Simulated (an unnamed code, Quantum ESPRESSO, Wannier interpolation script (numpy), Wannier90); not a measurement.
# Spin Hall response of Pt, part 2 of 2

How well does Pt turn a charge current into a spin current?

Quantum ESPRESSO and Wannier90; PBE, plane waves, spinors with spin–orbit coupling; Wannier interpolation.

So far. Step 2 (The state with spin–orbit coupling): The run, held to time reversal, converged; its Fermi energy lies at 23.63 eV on this program's zero.

## 7. Check of the interpolation

Level of this step: PBE plane-wave DFT on spinors with spin-orbit coupling, PseudoDojo norm-conserving fully relativistic potentials; Wannier interpolation (Wannier90).

Before any sum the model is held against the path.

w.win reads:

```
(the same file with)
geninterp = true
```

Command:

```
$ OMP_NUM_THREADS=1 postw90.x w > geninterp.out
```

The program printed:

```text
[excerpt: banners, tables of k-points and intermediate centres left out]
                                    SYSTEM
                                    ------
                              Lattice Vectors (Ang)
                    a_1     0.000000   1.960900   1.960900
                    a_2     1.960900   0.000000   1.960900
                    a_3     1.960900   1.960900   0.000000
                   Unit Cell Volume:      15.07983  (Ang^3)
                        Reciprocal-Space Vectors (Ang^-1)
                    b_1    -1.602118   1.602118   1.602118
                    b_2     1.602118  -1.602118   1.602118
                    b_3     1.602118   1.602118  -1.602118
 *----------------------------------------------------------------------------*
 |   Site       Fractional Coordinate          Cartesian Coordinate (Ang)     |
 +----------------------------------------------------------------------------+
 | pt   1   0.00000   0.00000   0.00000   |    0.00000   0.00000   0.00000    |
 *----------------------------------------------------------------------------*
 *-------------------------------- POSTW90 -----------------------------------*
 |  Number of Wannier Functions               :                18             |
 |  Number of electrons per state             :                 1             |
 |  Scissor shift applied to conduction bands :             0.000             |
 |  Number of valence bands                   :       not defined             |
 |  Fermi energy (eV)                         :             0.000             |
 |  Output verbosity (1=low, 5=high)          :                 1             |
 |  Timing Level (1=low, 5=high)              :                 1             |
 |  Optimisation (0=memory, 3=speed)          :                 3             |
[... cut ...]
 |  Global interpolation k-points defined     :                 F             |
 *----------------------------------------------------------------------------*
 *----------------------------------------------------------------------------*
 *------------------------Generic Band Interpolation--------------------------*
 |  Compute Properties at given k-points      :                 T             |
 |  Calculate band gradients                  :                 F             |
 |  Write data into a single file             :                 T             |
 *----------------------------------------------------------------------------*
 *---------------------------------- K-MESH ----------------------------------*
 +----------------------------------------------------------------------------+
 |                    Distance to Nearest-Neighbour Shells                    |
 |                    ------------------------------------                    |
 |          Shell             Distance (Ang^-1)          Multiplicity         |
 |          -----             -----------------          ------------         |
 +----------------------------------------------------------------------------+
 | The b-vectors are chosen automatically                                     |
 | The following shells are used:                       1                     |
 +----------------------------------------------------------------------------+
 |                        Shell   # Nearest-Neighbours                        |
 |                        -----   --------------------                        |
 |                          1               8                                 |
 +----------------------------------------------------------------------------+
 | Completeness relation is fully satisfied [Eq. (B1), PRB 56, 12847 (1997)]  |
 +----------------------------------------------------------------------------+
 |                  b_k Vectors (Ang^-1) and Weights (Ang^2)                  |
 |                  ----------------------------------------                  |
 |            No.         b_k(x)      b_k(y)      b_k(z)        w_b           |
 |            ---        --------------------------------     --------        |
 +----------------------------------------------------------------------------+
 |                           b_k Directions (Ang^-1)                          |
 |                           -----------------------                          |
 |            No.           x           y           z                         |
 |            ---        --------------------------------                     |
 +----------------------------------------------------------------------------+
 Reading restart information from file w.chk :
 written on   at 19:37:48 ... done
 *---------------------------------------------------------------------------*
 |                      Generic Band Interpolation routines                  |
 *---------------------------------------------------------------------------*
 |                                All done.                                  |
 *---------------------------------------------------------------------------*
 All done: postw90 exiting
```

The job ended (1 MPI rank of Arm Neoverse V1, shared host).

Wannier model against the run's bands. The electronic bands at the labelled points (eV, zero at the Fermi level; # counts the bands kept):

| point | #5 | #6 | #7 | #8 | #9 | #10 | #11 | #12 |
| --- | --- | --- | --- | --- | --- | --- | --- | --- |
| Γ | -4.28 | -4.28 | -3.30 | -3.30 | -1.47 | -1.47 | -1.47 | -1.47 |
| halfway | -3.50 | -3.50 | -2.01 | -2.01 | -1.94 | -1.94 | -0.69 | -0.69 |
| X | -0.20 | -0.20 | 0.12 | 0.12 | 1.09 | 1.09 | 1.50 | 1.50 |
| halfway | -1.40 | -1.40 | -0.49 | -0.49 | 0.52 | 0.52 | 3.88 | 3.88 |
| U | -3.02 | -3.02 | -1.36 | -1.36 | -0.05 | -0.05 | 5.74 | 5.74 |
| halfway | -4.40 | -4.40 | -1.92 | -1.92 | 0.06 | 0.06 | 5.86 | 5.86 |
| K | -3.02 | -3.02 | -1.36 | -1.36 | -0.05 | -0.05 | 5.74 | 5.74 |
| halfway | -4.02 | -4.02 | -2.56 | -2.56 | -2.27 | -2.27 | 0.17 | 0.17 |
| Γ | -4.28 | -4.28 | -3.30 | -3.30 | -1.47 | -1.47 | -1.47 | -1.47 |
| halfway | -4.10 | -4.10 | -2.92 | -2.92 | -1.63 | -1.63 | -1.05 | -1.05 |
| L | -3.44 | -3.44 | -0.65 | -0.65 | -0.26 | -0.26 | 0.39 | 0.39 |

The same for DFT:

| point | #5 | #6 | #7 | #8 | #9 | #10 | #11 | #12 |
| --- | --- | --- | --- | --- | --- | --- | --- | --- |
| Γ | -4.28 | -4.28 | -3.30 | -3.30 | -1.47 | -1.47 | -1.47 | -1.47 |
| X | -0.20 | -0.20 | 0.12 | 0.12 | 1.09 | 1.09 | 1.50 | 1.50 |
| U | -3.01 | -3.01 | -1.35 | -1.35 | -0.05 | -0.05 | 5.62 | 5.62 |
| K | -3.01 | -3.01 | -1.35 | -1.35 | -0.05 | -0.05 | 5.62 | 5.62 |
| Γ | -4.28 | -4.28 | -3.30 | -3.30 | -1.47 | -1.47 | -1.47 | -1.47 |
| L | -3.44 | -3.44 | -0.65 | -0.65 | -0.26 | -0.26 | 0.39 | 0.39 |

This step gave:

```
miss along the path near the Fermi energy, r.m.s.  : 0.0055 eV
miss along the path near the Fermi energy, largest : 0.0243 eV
```

## 8. Sums over the zone

The spin Berry curvature peaks sharply where spin–orbit coupling splits states near the Fermi energy, so the sum is repeated on finer meshes, and a temperature smooths the occupation step.

A script takes Wannier90's subspace and gauge as they are, with no iterations of its own, and reads the exact spin matrices. Pairs of states closer than 0.02 eV are damped in the spin and orbital sums (the key broadening serves the optics alone). Meshes are rounded to multiples of the Wannier mesh, and the results are averaged over the point group, which imposes its zeros and equalities. The key l_leaves_out drops the listed p shells from the orbital operator. 

berry.in reads:

```
seed = w
model = wannier90
reduce_mesh = true
fermi_energy = 23.63120
temperature = 100
threads = 2
electrons = 10
meshes = 42 42 42  90 90 90  138 138 138
outer_window = 13.17 64.78
frozen_window = 13.17 26.63
l_leaves_out = 2  # p shells of the metals
broadening = 0.1
```

Command:

```
$ python berry.py berry.in
```

The program printed:

```text
Wannier interpolation of Berry-phase quantities

 bands 38, functions 18, k-points 216 (6 6 6), neighbours 8
 states in the outer window: 32 to 36; frozen: 10 to 12
 subspace: Omega_I = 14.1003 A^2 [...]; least singular value of the projections 1.25e-01; [...]; share on the trial orbitals 0.9937
 total spread 24.2620 A^2
   n      centre (A)                     spread (A^2)
   1    0.0000    0.0000    0.0000     1.8527
   2    0.0000    0.0000    0.0000     1.8527
   3    0.0000    0.0000    0.0000     2.0563
   4    0.0000    0.0000    0.0000     2.0563
   5    0.0000    0.0000    0.0000     2.0564
   6    0.0000    0.0000    0.0000     2.0564
[...]
sums are averaged over 96 operations of the point group (48 with time reversal)
 Fermi level of the model for 10 electrons at 100 K: 23.6679 eV (+37 meV from the typed one)
 model ready after 6 s

 anomalous Hall conductivity at the Fermi level (S/cm)
   mesh            T = 0: yz          zx          xy    |  T: yz          zx          xy       seconds   points summed
   42   42   42          0.0         0.0         0.0  |         0.0         0.0         0.0      20.5     74088
   90   90   90          0.0         0.0         0.0  |         0.0         0.0         0.0       7.3     25920
  138  138  138          0.0         0.0         0.0  |         0.0         0.0         0.0      21.9     78624
 mesh 42 42 42: spin Hall z:xy x:yz y:zx    2182.9    2182.9    2182.9; orbital    1532.4    1532.4    1532.4; Nernst   0.000   0.000   0.000
 mesh 90 90 90: spin Hall z:xy x:yz y:zx    2180.2    2180.2    2180.2; orbital    1531.6    1531.6    1531.6; Nernst   0.000   0.000   0.000
 mesh 138 138 138: spin Hall z:xy x:yz y:zx    2181.7    2181.7    2181.7; orbital    1531.6    1531.6    1531.6; Nernst   0.000   0.000   0.000
 largest part removed by the averaging on the shifted mesh 42 42 42 (noise of model and mesh): ahc 0, shc 2, ohc 2

 at the Fermi level, T = 100 K: states below 9.999, density of states 1.775 /eV a cell
[...]
plasma energies xx yy zz (eV):    7.622    7.622    7.622
[...]
spin Hall conductivity ((hbar/e) S/cm); rows current, columns field
   x         0.0        0.0        0.0
             0.0        0.0     2181.7
             0.0    -2181.7        0.0
   y         0.0        0.0    -2181.7
             0.0        0.0        0.0
          2181.7        0.0        0.0
   z         0.0     2181.7        0.0
         -2181.7        0.0        0.0
             0.0        0.0        0.0
 orbital (atom-centred) Hall conductivity ((hbar/e) S/cm); rows current, columns field
   x         0.0        0.0        0.0
             0.0        0.0     1531.6
             0.0    -1531.6        0.0
   y         0.0        0.0    -1531.6
             0.0        0.0        0.0
          1531.6        0.0        0.0
   z         0.0     1531.6        0.0
         -1531.6        0.0        0.0
             0.0        0.0        0.0
[...]
done after 56 s
```

Run time: 56 s. Hardware: 2 threads; peak memory 0.26 GiB.

Counting electrons on the dense mesh moves the Fermi energy by +37 meV from the typed one; the mesh and smearing of the self-consistent run and the miss of the model all enter. All sums of the script use the moved value.

The model follows the run's bands within 1.5 eV of the Fermi energy to 5.5 meV r.m.s. and 24 meV at worst, inside the 50 and 400 meV that were set as limits.

On the meshes from coarse to fine the spin Hall component z:xy at 100 K reads 2183, 2180 and 2182 (hbar/e) S/cm. The last step changes it by under 1 %, so at the Fermi energy the sum has settled for this model.

T = 100 K, mesh [138, 138, 138]. The spin Hall conductivity, z:xy = x:yz = y:zx by shift of the Fermi energy, zero at the neutral filling:

| shift of the Fermi energy (eV) | spin Hall conductivity, z:xy = x:yz = y:zx ((hbar/e) S/cm) |
| --- | --- |
| -1.50 | -450 |
| -1.40 | -228 |
| -1.30 | -110 |
| -1.20 | 1.4 |
| -1.10 | 119 |
| -1.00 | 248 |
| -0.90 | 353 |
| -0.80 | 457 |
| -0.65 | 654 |
| -0.55 | 794 |
| -0.45 | 933 |
| -0.35 | 1094 |
| -0.25 | 1388 |
| -0.15 | 1776 |
| -0.05 | 2098 |
| 0.00 | 2182 |
| 0.05 | 2202 |
| 0.15 | 2143 |
| 0.25 | 2022 |
| 0.35 | 1871 |
| 0.45 | 1698 |
| 0.55 | 1529 |
| 0.65 | 1370 |
| 0.80 | 1155 |
| 0.90 | 970 |
| 1.00 | 880 |
| 1.10 | 797 |
| 1.20 | 732 |
| 1.30 | 676 |
| 1.40 | 628 |
| 1.50 | 588 |

## 9. Spin Hall conductivity by postw90

postw90 gives one component by its own formula, as a check of size and sign.

w.win reads:

```
(the same file with)
berry = true
berry_task = shc
shc_method = qiao
berry_kmesh = 24 24 24
shc_alpha = 1
shc_beta = 2
shc_gamma = 3
kubo_adpt_smr = false
kubo_smr_fixed_en_width = 0.1
fermi_energy_min = 22.6312
fermi_energy_max = 24.6312
fermi_energy_step = 0.1
```

Command:

```
$ OMP_NUM_THREADS=1 mpirun -n 2 postw90.x w > shc.out
```

The program printed:

```text
[excerpt: banners, tables of k-points and intermediate centres left out]
                                    SYSTEM
                                    ------
                              Lattice Vectors (Ang)
                    a_1     0.000000   1.960900   1.960900
                    a_2     1.960900   0.000000   1.960900
                    a_3     1.960900   1.960900   0.000000
                   Unit Cell Volume:      15.07983  (Ang^3)
                        Reciprocal-Space Vectors (Ang^-1)
                    b_1    -1.602118   1.602118   1.602118
                    b_2     1.602118  -1.602118   1.602118
                    b_3     1.602118   1.602118  -1.602118
 *----------------------------------------------------------------------------*
 |   Site       Fractional Coordinate          Cartesian Coordinate (Ang)     |
 +----------------------------------------------------------------------------+
 | pt   1   0.00000   0.00000   0.00000   |    0.00000   0.00000   0.00000    |
 *----------------------------------------------------------------------------*
 *-------------------------------- POSTW90 -----------------------------------*
 |  Number of Wannier Functions               :                18             |
 |  Number of electrons per state             :                 1             |
 |  Scissor shift applied to conduction bands :             0.000             |
 |  Number of valence bands                   :       not defined             |
 |  Fermi energy     :      21 steps from   22.631 to   24.631 eV             |
 |  Output verbosity (1=low, 5=high)          :                 1             |
 |  Timing Level (1=low, 5=high)              :                 1             |
 |  Optimisation (0=memory, 3=speed)          :                 3             |
[... cut ...]
 +----------------------------------------------------------------------------+
 | Completeness relation is fully satisfied [Eq. (B1), PRB 56, 12847 (1997)]  |
 +----------------------------------------------------------------------------+
 |                  b_k Vectors (Ang^-1) and Weights (Ang^2)                  |
 |                  ----------------------------------------                  |
 |            No.         b_k(x)      b_k(y)      b_k(z)        w_b           |
 |            ---        --------------------------------     --------        |
 +----------------------------------------------------------------------------+
 |                           b_k Directions (Ang^-1)                          |
 |                           -----------------------                          |
 |            No.           x           y           z                         |
 |            ---        --------------------------------                     |
 +----------------------------------------------------------------------------+
 Reading restart information from file w.chk :
 written on   at 19:37:48 ... done
 Reading overlaps from w.mmn in get_AA_R
 Reading spin matrices from w.spn in get_SS_R : Created
 Reading spin matrices from w.spn in get_SHC_R : Created
 Reading overlaps from w.mmn in get_SHC_R
 Properties calculated in module  b e r r y
   * Spin Hall Conductivity
     Qiao's SHC (Phys.Rev.B 98.214402)
     Fermi energy scan
 Calculation started
 Interpolation grid: 24 24 24
 Using fixed smearing
       fixed smearing width    0.100 eV
 Output data files related to Spin Hall conductivity:
   * w-shc-fermiscan.dat
 All done: postw90 exiting
```

Hardware: 2 MPI ranks.

T = 0 K, mesh [24, 24, 24]. Spin Hall conductivity, z:xy against shift of the Fermi energy, zero at the Fermi energy typed for the model:

| shift of the Fermi energy (eV) | spin Hall conductivity, z:xy ((hbar/e) S/cm) |
| --- | --- |
| -1.000 | 233 |
| -0.900 | 336 |
| -0.800 | 379 |
| -0.700 | 481 |
| -0.600 | 631 |
| -0.500 | 855 |
| -0.400 | 1034 |
| -0.300 | 1063 |
| -0.200 | 1306 |
| -0.100 | 1667 |
| 0.000 | 2175 |
| 0.100 | 2144 |
| 0.200 | 1891 |
| 0.300 | 1844 |
| 0.400 | 1764 |
| 0.500 | 1648 |
| 0.600 | 1508 |
| 0.700 | 1121 |
| 0.800 | 1007 |
| 0.900 | 817 |
| 1.000 | 321 |

The scan is centred on the Fermi energy typed for the model. At zero temperature and on this coarse mesh it is a rough check: at zero shift it gives 2175, and the dense sum at 100 K gave 2182 for this component, at a Fermi energy moved by +37 meV. The two also damp close pairs of states differently (0.1 and 0.02 eV), which matters where spin–orbit splittings are that small.

## 10. By hand

The volume an atom is 15.08 Å³, and its cube root, d = 2.47 Å, serves as a length scale. One conductance quantum over that length gives (e²/h)/d = 3.874×10⁻⁵ S / 2.47×10⁻⁸ cm = 1568 S/cm. The computed 2182 (ħ/e) × S/cm is 1.39 of that. For a sample with a resistivity of 50 μΩ cm (σ = 2×10⁴ S/cm, a value assumed for the example) the spin Hall angle, θ = (2e/ħ) σ_s/σ, would be 2 × 2182/20000 = 22 %; authors who leave out the factor 2 quote half of that.

## 11. Summary of results

```
spin Hall conductivity z:xy (spin:current,field) at 100 K : 2182 (hbar/e) S/cm
Wannier functions                                         : 18, miss along the path 5.5 meV r.m.s. near the Fermi energy
```

**Reading.** The spin Hall conductivity z:xy is 2182 (hbar/e) S/cm, of the size found in the strongest spin Hall conductors. Within ±1.0 eV this spin Hall component is largest in size, about 2202, with the Fermi energy shifted by 0.05 eV; away from zero shift the mesh wasn't checked. Along the transition series the intrinsic spin Hall conductivity tends to be negative up to about seven s and d electrons an atom and positive beyond, following the sign of L·S. This crystal has 10, and its sign follows the trend. Only the intrinsic part is computed; wherever there are carriers, scattering adds side-jump and skew parts of either sign.

[Logs and program files are shortened in this print: banners, set-up blocks, solver, clock and traceback lines can be left out without a mark of their own.]

[Logs are printed without paths, hosts, clocks, repeated set-up lines and the standing remarks that a program may print on its own settings, such as how far it seeks lower states.]

[Hosts, paths, dates, database ids (printed as entryN), source tags and the programs' standing remarks are cut or masked in the printed files.]

[Where a cell is said to come from a database of computed structures, the database is the Materials Project.]

[Lattice constants of own cells that a recipe calls measured were typed without a cited source.]

[This study's Quantum ESPRESSO runs used version 7.5.]
